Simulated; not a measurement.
# H_i (antibonding, by N) in Ca3Al2N4 (C2/c), charge 0

How does the lattice of Ca3Al2N4 (C2/c) respond to H_i (antibonding, by N) at charge 0, and which states lie at the filling edge? The model is a cell of 72 host atoms with 1 H put in.

Program: an electronic-structure code. Level of theory: plane-wave PAW DFT, PBEsol and LDA; relaxation and single points of a defect supercell. Results are calculated unless marked as measured.

## (1) Set-up

The cell holds 73 atoms: 24 Ca, 16 Al, 32 N and 1 H. Its edges and angles: a = 9.866 Å, b = 11.675 Å, c = 13.328 Å, α = 45.9°, β = 60.2°, γ = 75.9°. It derives from Ca3Al2N4 (space group C2/c). Nearest the centre at fractional (0.416, 0.600, 0.370): H73 at 0.00 Å, N41 at 1.01 Å, Ca21 at 1.66 Å, Ca13 at 2.13 Å, Al25 at 2.33 Å, Ca3 at 2.66 Å, N69 at 2.67 Å, Al31 at 2.94 Å.

Structure file:

```xyz
73
Lattice="-0.1958 8.2069 5.4728 10.3059 0.0000 5.4863 10.5017 8.2069 0.0135" Properties=species:S:1:pos:R:3 pbc="T T T"
Ca    3.9488    2.9756    2.4898
Ca    9.1997    7.0790    2.4966
Ca    9.0039    7.0790    7.9693
Ca   14.2548   11.1825    7.9761
Ca    6.3571    5.2313    2.9965
Ca   11.6080    9.3348    3.0033
Ca   11.4122    9.3348    8.4760
Ca   16.6630   13.4382    8.4828
Ca   10.2570    3.2707    6.8545
Ca   15.5079    7.3741    6.8612
Ca    5.0061    7.3741    6.8477
Ca   10.2570   11.4776    6.8545
Ca   10.3549    4.9362    4.1181
Ca   15.6057    9.0397    4.1249
Ca    5.1040    9.0397    4.1113
Ca   10.3549   13.1431    4.1181
Ca    9.1018    1.1279    5.2329
Ca   14.3527    5.2313    5.2397
Ca    3.8510    5.2313    5.2262
Ca    9.1018    9.3348    5.2329
Ca   11.5101    7.0790    5.7397
Ca   16.7609   11.1825    5.7464
Ca    6.2592   11.1825    5.7329
Ca   11.5101   15.2860    5.7397
Al    8.1431    5.0799    5.9728
Al   13.3940    9.1833    5.9795
Al    2.8923    9.1833    5.9660
Al    8.1431   13.2868    5.9728
Al   12.4688    3.1270    4.9998
Al   17.7196    7.2305    5.0066
Al    7.2179    7.2305    4.9931
Al   12.4688   11.3339    4.9998
Al   12.3709    5.0799    7.7362
Al   17.6218    9.1833    7.7430
Al    7.1200    9.1833    7.7294
Al   12.3709   13.2868    7.7362
Al    8.2410    3.1270    3.2364
Al   13.4919    7.2305    3.2431
Al    2.9901    7.2305    3.2296
Al    8.2410   11.3339    3.2364
N     9.0375    6.7305    5.3780
N    14.2883   10.8339    5.3847
N     3.7866   10.8339    5.3712
N     9.0375   14.9374    5.3780
N     8.6196    3.4871    5.0544
N    13.8705    7.5906    5.0612
N     3.3687    7.5906    5.0477
N     8.6196   11.6940    5.0544
N     6.4215    2.6270    2.8515
N    11.6723    6.7305    2.8582
N    11.4765    6.7305    8.3310
N    16.7274   10.8339    8.3378
N     8.7175    4.7198    2.3181
N    13.9683    8.8233    2.3248
N    13.7726    8.8233    7.7976
N    19.0234   12.9267    7.8044
N     3.8845    5.5799    2.6348
N     9.1353    9.6834    2.6416
N     8.9396    9.6834    8.1143
N    14.1904   13.7868    8.1211
N     1.5885    3.4871    3.1682
N     6.8393    7.5906    3.1750
N     6.6435    7.5906    8.6477
N    11.8944   11.6940    8.6545
N    11.5744    1.4765    5.5946
N    16.8253    5.5799    5.6014
N     6.3236    5.5799    5.5878
N    11.5744    9.6834    5.5946
N    11.9923    4.7198    5.9181
N    17.2432    8.8233    5.9249
N     6.7414    8.8233    5.9114
N    11.9923   12.9267    5.9181
H     9.9864    6.4476    5.5756
```

The host's dielectric constants go in as inputs: principal values (5.47, 5.64, 5.68) for the electrons alone, principal values (16.13, 16.35, 22.68) with the ions, computed on the host (DFPT, PBEsol).

The cell's shortest repeat is 9.9 Å.

The run is spin-polarised, with the moment locked to 1 μB.

## (2) Relaxing the atoms, PBEsol

Each atom starts 0.05 Å or so off its site in a random direction. Forces are taken at one point at (¼, ¼, ¼). The electron count is odd, so at least one spin is unpaired; this run locks the moment at 1 μB.

q0_M1.relax/input.yaml reads:

```yaml
crystal:
  lattice:
    - [-0.19577325, 8.20690592, 5.47275331]
    - [10.30594619, 0.0, 5.48629118]
    - [10.50171944, 8.20690592, 0.01353787]
  atoms:
    - { symbol: Ca, position: [0.21604011, 0.2379503, 0.1465317] }
    - { symbol: Ca, position: [0.21604011, 0.2379503, 0.6465317] }
    - { symbol: Ca, position: [0.71604011, 0.7379503, 0.1465317] }
    - { symbol: Ca, position: [0.71604011, 0.7379503, 0.6465317] }
    - { symbol: Ca, position: [0.28395989, 0.2620497, 0.3534683] }
    - { symbol: Ca, position: [0.28395989, 0.2620497, 0.8534683] }
    - { symbol: Ca, position: [0.78395989, 0.7620497, 0.3534683] }
    - { symbol: Ca, position: [0.78395989, 0.7620497, 0.8534683] }
    - { symbol: Ca, position: [0.32426294, 0.92573706, 0.07426294] }
    - { symbol: Ca, position: [0.32426294, 0.92573706, 0.57426294] }
    - { symbol: Ca, position: [0.82426294, 0.42573706, 0.07426294] }
    - { symbol: Ca, position: [0.82426294, 0.42573706, 0.57426294] }
    - { symbol: Ca, position: [0.17573706, 0.57426294, 0.42573706] }
    - { symbol: Ca, position: [0.17573706, 0.57426294, 0.92573706] }
    - { symbol: Ca, position: [0.67573706, 0.07426294, 0.42573706] }
    - { symbol: Ca, position: [0.67573706, 0.07426294, 0.92573706] }
    - { symbol: Ca, position: [0.1034683, 0.8505221, 0.03395989] }
    - { symbol: Ca, position: [0.1034683, 0.8505221, 0.53395989] }
    - { symbol: Ca, position: [0.6034683, 0.3505221, 0.03395989] }
    - { symbol: Ca, position: [0.6034683, 0.3505221, 0.53395989] }
    - { symbol: Ca, position: [0.3965317, 0.6494779, 0.46604011] }
    - { symbol: Ca, position: [0.3965317, 0.6494779, 0.96604011] }
    - { symbol: Ca, position: [0.8965317, 0.1494779, 0.46604011] }
    - { symbol: Ca, position: [0.8965317, 0.1494779, 0.96604011] }
    - { symbol: Al, position: [0.45632748, 0.63306623, 0.16264998] }
    - { symbol: Al, position: [0.45632748, 0.63306623, 0.66264998] }
    - { symbol: Al, position: [0.95632748, 0.13306623, 0.16264998] }
    - { symbol: Al, position: [0.95632748, 0.13306623, 0.66264998] }
    - { symbol: Al, position: [0.04367252, 0.86693377, 0.33735002] }
    - { symbol: Al, position: [0.04367252, 0.86693377, 0.83735002] }
    - { symbol: Al, position: [0.54367252, 0.36693377, 0.33735002] }
    - { symbol: Al, position: [0.54367252, 0.36693377, 0.83735002] }
    - { symbol: Al, position: [0.41264998, 0.99795631, 0.20632748] }
    - { symbol: Al, position: [0.41264998, 0.99795631, 0.70632748] }
    - { symbol: Al, position: [0.91264998, 0.49795631, 0.20632748] }
    - { symbol: Al, position: [0.91264998, 0.49795631, 0.70632748] }
    - { symbol: Al, position: [0.08735002, 0.50204369, 0.29367252] }
    - { symbol: Al, position: [0.08735002, 0.50204369, 0.79367252] }
    - { symbol: Al, position: [0.58735002, 0.00204369, 0.29367252] }
    - { symbol: Al, position: [0.58735002, 0.00204369, 0.79367252] }
    - { symbol: "N", position: [0.46087693, 0.51962889, 0.35921945] }
    - { symbol: "N", position: [0.46087693, 0.51962889, 0.85921945] }
    - { symbol: "N", position: [0.96087693, 0.01962889, 0.35921945] }
    - { symbol: "N", position: [0.96087693, 0.01962889, 0.85921945] }
    - { symbol: "N", position: [0.25421628, 0.66727585, 0.17068213] }
    - { symbol: "N", position: [0.25421628, 0.66727585, 0.67068213] }
    - { symbol: "N", position: [0.75421628, 0.16727585, 0.17068213] }
    - { symbol: "N", position: [0.75421628, 0.16727585, 0.67068213] }
    - { symbol: "N", position: [0.10921945, 0.41027473, 0.21087693] }
    - { symbol: "N", position: [0.10921945, 0.41027473, 0.71087693] }
    - { symbol: "N", position: [0.60921945, 0.91027473, 0.21087693] }
    - { symbol: "N", position: [0.60921945, 0.91027473, 0.71087693] }
    - { symbol: "N", position: [0.07931787, 0.34217425, 0.49578372] }
    - { symbol: "N", position: [0.07931787, 0.34217425, 0.99578372] }
    - { symbol: "N", position: [0.57931787, 0.84217425, 0.49578372] }
    - { symbol: "N", position: [0.57931787, 0.84217425, 0.99578372] }
    - { symbol: "N", position: [0.39078055, 0.08972527, 0.28912307] }
    - { symbol: "N", position: [0.39078055, 0.08972527, 0.78912307] }
    - { symbol: "N", position: [0.89078055, 0.58972527, 0.28912307] }
    - { symbol: "N", position: [0.89078055, 0.58972527, 0.78912307] }
    - { symbol: "N", position: [0.42068213, 0.15782575, 0.00421628] }
    - { symbol: "N", position: [0.42068213, 0.15782575, 0.50421628] }
    - { symbol: "N", position: [0.92068213, 0.65782575, 0.00421628] }
    - { symbol: "N", position: [0.92068213, 0.65782575, 0.50421628] }
    - { symbol: "N", position: [0.03912307, 0.98037111, 0.14078055] }
    - { symbol: "N", position: [0.03912307, 0.98037111, 0.64078055] }
    - { symbol: "N", position: [0.53912307, 0.48037111, 0.14078055] }
    - { symbol: "N", position: [0.53912307, 0.48037111, 0.64078055] }
    - { symbol: "N", position: [0.24578372, 0.83272415, 0.32931787] }
    - { symbol: "N", position: [0.24578372, 0.83272415, 0.82931787] }
    - { symbol: "N", position: [0.74578372, 0.33272415, 0.32931787] }
    - { symbol: "N", position: [0.74578372, 0.33272415, 0.82931787] }
  supercell: [1, 1, 1]
  defects:
    - { interstitial: { symbol: H, position: [0.416075, 0.600323, 0.369555] } }
basis:
  ecutwfc: 420
  xc_grid: 2
hamiltonian:
  xc: pbesol
  pseudopotentials: { kind: paw, paw: { folder: soft_1 }, xc_functional: pbe }
kpoints:
  mp_grid: { grid: [1, 1, 1], shift: [0.25, 0.25, 0.25] }
magnetization:
  spin_polarized: true
  initial_magnetization: 1
  spin_locking: { lock_magnetization: hard }
scf:
  occupations: { method: fixed }
  max_iter: 100
output:
  forces: true
  charged_corrections:
    epsilon: [[5.63, 0.0, 0.04], [0.0, 5.68, 0.0], [0.04, 0.0, 5.48]]
    static_epsilon: [[16.38, 0.0, -0.46], [0.0, 16.13, 0.0], [-0.46, 0.0, 22.65]]
relax:
  f_tol: 0.02
  max_steps: 80
  random_displacement: { amplitude: 0.05, seed: 8478 }
checkpoint:
  write: "../q0_M1.relax.run"
  compress: false
  write_wavefunctions: true
  write_every: 100000
```

Started as:

```console
> dft run input.yaml --threads 4 --pin off --max-ram 7536MiB --backend cpu --events-out ev --progress --plain --runs-dir out
```

Numbers of over 12 decimals in the logs are rounded to 6 here.

Log:

```text
[... repeated set-up lines and file paths are left out, and long positions are rounded to six places ...]
Engine: dft, aarch64-unknown-linux-gnu
Pseudopotentials: kind: paw
Pseudopotential: Ca, paw, valence charge 10, recommended cutoff 420 eV (normal), soft_1/Ca.paw
Pseudopotential: Al, paw, valence charge 3, recommended cutoff 420 eV (normal), soft_1/Al.paw
Pseudopotential: N, paw, valence charge 5, recommended cutoff 420 eV (normal), soft_1/N.paw
Pseudopotential: H, paw, valence charge 1, recommended cutoff 420 eV (normal), soft_1/H.paw
Functional definition: PBEsol
  exchange = pbesol_x
  correlation = pbesol_c
Crystal: 73 atoms, lattice volume = 943.400 Å³
Basis set: ecut = 420 eV, 18479 PW (Γ), exchange–correlation on 144×160×180 points (8 copies of the dense FFT grid, shifted against one another)
Bands: 298, of which v1, the nominal top of the filled ones, is band 225 counted from 1 (224 counted from 0)
Symmetry: 1 space group operations
k-points: 1
Non-local potential: Ca, projectors of the file, l = 0: 3, l = 1: 2, l = 2: 2
Non-local potential: Al, projectors of the file, l = 0: 2, l = 1: 2, l = 2: 1
Non-local potential: N, projectors of the file, l = 0: 2, l = 1: 2, l = 2: 1
Non-local potential: H, projectors of the file, l = 0: 2, l = 1: 1
PAW form: soft (Blöchl's): semilocal exchange-correlation on the pseudo side does not see the compensation charge
PAW frozen core: Ca, regenerated for the run's functional, and the local potential with it (the file was generated under x = pbe(κ = 0.804, μ = 0.219515), c = pbe(β = 0.066725))
PAW frozen core: Al, regenerated for the run's functional, and the local potential with it (the file was generated under x = pbe(κ = 0.804, μ = 0.219515), c = pbe(β = 0.066725))
PAW frozen core: N, regenerated for the run's functional, and the local potential with it (the file was generated under x = pbe(κ = 0.804, μ = 0.219515), c = pbe(β = 0.066725))
PAW one-centre angular grid: Ca, 110 points (default); XC on 64 Gauss nodes
PAW one-centre angular grid: Al, 110 points (default); XC on 64 Gauss nodes
PAW one-centre angular grid: N, 110 points (default); XC on 64 Gauss nodes
PAW one-centre angular grid: H, 110 points (default); XC on 64 Gauss nodes
Initial density: superposition of atomic densities (chi_scale 0.1, normalization cell, long waves kept (reshape's long-wave potential 0.11 eV rms))
Starting moments: Σ|m| = 1 μB on 73 of 73 sites
Initial wavefunctions: pseudopotential atomic-orbital guess
Functional: x = pbesol(κ = 0.804, μ = 0.123457), c = pbesol(β = 0.046)
SCF iter   1: F=—  HF=-63670.731052 eV  |F-HF|=—  |Δ(HF+E_count)|=         —  Δρ=2.99e-2 (↑2.96e-2 ↓2.99e-2)  dr2=5.30e1  dr2_m=2.87e-2  M=1.000 μB ∫|m|=1.006 μB  β_m=0.30  ethr=3.10e-3  ⟨swp⟩=6.0  Hψ=1718  notcnv=0  defer=134
preconditioner: auto → Resta (q_TF=auto, 2.411 Å⁻¹)  ε∞=5.2  [insulator: Δε(μ)=0.086 eV  Ē_g=9.457 eV  n_scr=222 (ndim 8)  ℏωp=19.4 eV  f_vac=0.000  ε∞_Penn≈5.2]
spin=Collinear: Resta preconditioning applied to the charge; magnetization (m = ρ↑ − ρ↓) channel mixes plain (no charge-response kernel on spin).
SCF iter   2: F=—  HF=-63660.853644 eV  |F-HF|=—  |Δ(HF+E_count)|=    9.88e0  Δρ=2.10e-2 (↑2.08e-2 ↓2.10e-2)  dr2=2.52e1  dr2_m=6.40e-3  M=1.000 μB ∫|m|=1.004 μB  β_m=0.60  ethr=3.10e-3  ⟨swp⟩=2.0  Hψ=818  notcnv=0  defer=133
SCF iter   3: F=—  HF=-63652.465297 eV  |F-HF|=—  |Δ(HF+E_count)|=    8.39e0  Δρ=6.08e-3 (↑6.08e-3 ↓5.82e-3)  dr2=1.56e0  dr2_m=7.90e-3  M=1.000 μB ∫|m|=1.081 μB  β_m=0.62  ethr=3.10e-3  ⟨swp⟩=4.0  Hψ=1165  notcnv=0  defer=141
SCF iter   4: F=—  HF=-63652.217492 eV  |F-HF|=—  |Δ(HF+E_count)|=   2.48e-1  Δρ=2.24e-3 (↑2.22e-3 ↓2.24e-3)  dr2=1.68e-1  dr2_m=2.86e-4  M=1.000 μB ∫|m|=1.095 μB  β_m=0.72  ethr=3.48e-4  ⟨swp⟩=2.5  Hψ=811  notcnv=0  defer=143
SCF iter   5: F=—  HF=-63652.218289 eV  |F-HF|=—  |Δ(HF+E_count)|=   7.96e-4  Δρ=8.20e-4 (↑8.20e-4 ↓7.73e-4)  dr2=2.65e-2  dr2_m=3.89e-5  M=1.000 μB ∫|m|=1.122 μB  β_m=0.69  ethr=3.74e-5  ⟨swp⟩=3.0  Hψ=717  notcnv=0  defer=143
SCF iter   6: F=—  HF=-63652.217121 eV  |F-HF|=—  |Δ(HF+E_count)|=   1.17e-3  Δρ=3.04e-4 (↑2.88e-4 ↓3.04e-4)  dr2=4.10e-3  dr2_m=1.36e-5  M=1.000 μB ∫|m|=1.128 μB  β_m=0.76  ethr=5.89e-6  ⟨swp⟩=2.0  Hψ=724  notcnv=0  defer=143
SCF iter   7: F=—  HF=-63652.217362 eV  |F-HF|=—  |Δ(HF+E_count)|=   2.42e-4  Δρ=9.72e-5 (↑9.72e-5 ↓8.44e-5)  dr2=4.25e-4  dr2_m=3.78e-6  M=1.000 μB ∫|m|=1.134 μB  β_m=0.82  ethr=9.14e-7  ⟨swp⟩=2.0  Hψ=803  notcnv=0  defer=143
SCF iter   8: F=—  HF=-63652.217422 eV  |F-HF|=—  |Δ(HF+E_count)|=   5.97e-5  Δρ=5.09e-5 (↑5.09e-5 ↓4.09e-5)  dr2=1.04e-4  dr2_m=2.46e-6  M=1.000 μB ∫|m|=1.136 μB  β_m=0.74  ethr=9.46e-8  ⟨swp⟩=2.5  Hψ=875  notcnv=0  defer=143
SCF iter   9: F=—  HF=-63652.217413 eV  |F-HF|=—  |Δ(HF+E_count)|=   8.85e-6  Δρ=1.41e-5 (↑1.36e-5 ↓1.41e-5)  dr2=7.21e-6  dr2_m=6.99e-8  M=1.000 μB ∫|m|=1.136 μB  β_m=0.81  ethr=2.23e-9  ⟨swp⟩=2.0  Hψ=1918  notcnv=0
SCF iter  10: F=-63652.217413 eV  HF=-63652.217414 eV  |F-HF|=1.03e-6  |Δ(HF+E_count)|=   1.10e-6  Δρ=6.88e-6 (↑6.88e-6 ↓6.48e-6)  dr2=1.78e-6  dr2_m=2.16e-8  M=1.000 μB ∫|m|=1.137 μB  ethr=1.60e-9  ⟨swp⟩=3.5  Hψ=1383  notcnv=0
SCF 1 converged in 10 iterations: F = -63652.217413 eV  dr2 = 1.78e-6
[...]
relax step   5: F+E_penalty+E_count = -63654.86483701 eV  Δ(F+E_penalty+E_count) = -8.520e-2 eV  max|allowed force component| = 1.283e0 eV/Å  Δτ_max = 0.1951 Å  (5 SCF iters, dr2 threshold 1.00e-4 eV, accepted)
relax step   6: F+E_penalty+E_count = -63654.99629277 eV  Δ(F+E_penalty+E_count) = -1.315e-1 eV  max|allowed force component| = 3.833e-1 eV/Å  Δτ_max = 0.2000 Å  (6 SCF iters, dr2 threshold 1.00e-4 eV, accepted)
relax step   7: F+E_penalty+E_count = -63655.06507236 eV  Δ(F+E_penalty+E_count) = -6.878e-2 eV  max|allowed force component| = 3.965e-1 eV/Å  Δτ_max = 0.2000 Å  (6 SCF iters, dr2 threshold 1.31e-5 eV, accepted)
relax step   8: F+E_penalty+E_count = -63655.15808809 eV  Δ(F+E_penalty+E_count) = -9.302e-2 eV  max|allowed force component| = 3.949e-1 eV/Å  Δτ_max = 0.1960 Å  (7 SCF iters, dr2 threshold 1.40e-5 eV, accepted)
relax step   9: F+E_penalty+E_count = -63655.24966333 eV  Δ(F+E_penalty+E_count) = -9.158e-2 eV  max|allowed force component| = 3.644e-1 eV/Å  Δτ_max = 0.1951 Å  (7 SCF iters, dr2 threshold 1.00e-4 eV, accepted)
relax step  10: F+E_penalty+E_count = -63655.26549350 eV  Δ(F+E_penalty+E_count) = -1.583e-2 eV  max|allowed force component| = 2.702e-1 eV/Å  Δτ_max = 0.1954 Å  (7 SCF iters, dr2 threshold 1.00e-4 eV, accepted)
relax step  11: F+E_penalty+E_count = -63655.29473511 eV  Δ(F+E_penalty+E_count) = -2.924e-2 eV  max|allowed force component| = 8.902e-2 eV/Å  Δτ_max = 0.0382 Å  (6 SCF iters, dr2 threshold 4.01e-5 eV, accepted)
relax step  12: F+E_penalty+E_count = -63655.30048325 eV  Δ(F+E_penalty+E_count) = -5.748e-3 eV  max|allowed force component| = 2.944e-2 eV/Å  Δτ_max = 0.0177 Å  (7 SCF iters, dr2 threshold 8.60e-7 eV, accepted)
[...]
relax step  13: F+E_penalty+E_count = -63655.30116749 eV  Δ(F+E_penalty+E_count) = -6.842e-4 eV  max|allowed force component| = 7.220e-3 eV/Å  Δτ_max = 0.0057 Å  (6 SCF iters, accepted)
NSCF: frozen V_eff on 1 k-points
the band table was solved once a step of the walk had ended and its energy, with any forces and stress, was formed, with the checks that follow a solve (2780 applications of the Hamiltonian). They found nothing against the state; [...]
SCF converged after 6 iterations
Stability checked in part: among states of this total moment the steps that led to this state did not find it unstable. No probe was made; neither looks for a lower state of another moment (fixed_total_moment; see scf.lower_state_search)
Magnetization: 1.0000 μB (225.0000 up, 224.0000 down)
Absolute magnetization: 1.0815 μB (∫|ρ↑−ρ↓|, with the PAW one-centre terms)
Spin contamination: 0.0024 ħ² per cell (⟨S²⟩ above its minimum at these occupations)
Per-site moments (μB) at R_I (Å): [(0.00335581, 0.996823), (0.012009, 0.998993), (0.038831, 0.941057), [... 70 left out ...]
Free energy (F): -63655.301167 eV
Harris-Foulkes:  -63655.301168 eV  (|F-HF|=3.32e-8)
Internal energy: -63655.301167 eV  (E = F + TS)
E sigma→0 (E₀):  -63655.301167 eV
Fermi energy:    10.788434 (↑ 10.788434, ↓ 8.342188) eV
--- Per-component energies (eV) ---
  E_band       = -2087.268767
  E_kinetic    = 10688.753875
  E_local      = -20976.361660  (includes V_loc(G=0)·N_el)
  E_nonlocal   = 3471.506859
  E_hartree    = 6958.556220
  E_xc         = -5592.115004
  E_vxc        = -6753.834903  (∫ρ·V_xc dr)
  E_paw        = -31495.091187  (= ΣΔE_a)
  E_vpaw       = -2434.472299  (= ΣTr[D̂ρ^β])
  E_aug_tail   = 0.025877  (compensation charges beyond the density's cutoff)
  E_ewald      = -26714.632602
  E_core_change = 4.056454  (= ΣΔE_core)
  E_smearing   = -0.000000  (= −TS)
  E_closure    = 0.000000  (closes the sum)
  Σ components = -63655.301167   (vs F -63655.301167, Δ=0.00e0)
--- Forces (eV/Å), atoms counted from 1 ---
  atom   1  Ca    -0.00046486    -0.00061004    -0.00128673
  atom   2  Ca    -0.00094356    -0.00061471     0.00019427
  atom   3  Ca     0.00363768     0.00483861     0.00072024
  [... 9 atoms left out ...]
  atom  13  Ca    -0.00401386    -0.00116194    -0.00266326
  [... 6 atoms left out ...]
  atom  20  Ca     0.00105343     0.00122471     0.00201352
  atom  21  Ca     0.00256450     0.00188490     0.00382928
  [... 3 atoms left out ...]
  atom  25  Al     0.00193336     0.00258786    -0.00403938
  [... 5 atoms left out ...]
  atom  31  Al     0.00661898     0.00124398     0.00489959
  [... 9 atoms left out ...]
  atom  41  N      0.00708780     0.00375114     0.00145424
  [... 9 atoms left out ...]
  atom  51  N     -0.00153796    -0.00139672    -0.00509045
  [... 17 atoms left out ...]
  atom  69  N     -0.00335100     0.00376415     0.00641113
  [... 3 atoms left out ...]
  atom  73  H     -0.00714564    -0.00710572    -0.00721982
  max |Σ_I F_I| component: 3.30e-5 eV/Å
--- Band table (eV) ---
  k-point 0 ↑: bands = ["-30.3749", "-30.3708", "-30.3511", "-30.3450", [... 290 left out ...] "14.9424", "14.9744", "15.0172", "15.0442"]
  k-point 0 ↓: bands = ["-30.3686", "-30.3585", "-30.3447", "-30.3359", [... 290 left out ...] "14.9651", "14.9925", "15.0371", "15.0647"]
--- Relaxed structure (13 steps of the walk, 13 accepted, 0 SCFs on fresh bases) ---
  F+E_penalty+E_count = -63655.30116749 eV   max|allowed force component| = 7.220e-3 eV/Å
  atoms:
    - { symbol: Ca, position: [0.213836, 0.237407, 0.147527] }
    - { symbol: Ca, position: [0.214531, 0.238721, 0.646877] }
    - { symbol: Ca, position: [0.738984, 0.762845, 0.123269] }
    [... 9 atoms left out ...]
    - { symbol: Ca, position: [0.171090, 0.576167, 0.425378] }
    [... 6 atoms left out ...]
    - { symbol: Ca, position: [0.603002, 0.346720, 0.538640] }
    - { symbol: Ca, position: [0.390491, 0.653087, 0.471268] }
    [... 3 atoms left out ...]
    - { symbol: Al, position: [0.456647, 0.634897, 0.156810] }
    [... 5 atoms left out ...]
    - { symbol: Al, position: [0.542003, 0.359869, 0.336978] }
    [... 9 atoms left out ...]
    - { symbol: N, position: [0.441314, 0.506062, 0.366978] }
    [... 9 atoms left out ...]
    - { symbol: N, position: [0.612269, 0.921426, 0.202593] }
    [... 17 atoms left out ...]
    - { symbol: N, position: [0.244771, 0.834194, 0.328347] }
    [... 3 atoms left out ...]
    - { symbol: H, position: [0.530314, 0.561928, 0.353484] }
```

It took 4.5 min on 4 threads of Arm Neoverse V2, shared host; peak memory 3.2 GiB.

(Part 1 of 2 ends here.)

[Logs are printed without paths, hosts, clocks, repeated set-up lines and the standing remarks that a program may print on its own settings, such as how far it seeks lower states.]

[Hosts, paths, dates, database ids (printed as entryN), source tags and the programs' standing remarks are cut or masked in the printed files.]

[A defect's name tells the site on which it was built; relaxed atoms can leave that site.]

[For some hosts the program warned that the k-mesh of the response run may be too coarse for force constants and the static dielectric constant; such warnings are not shown here.]
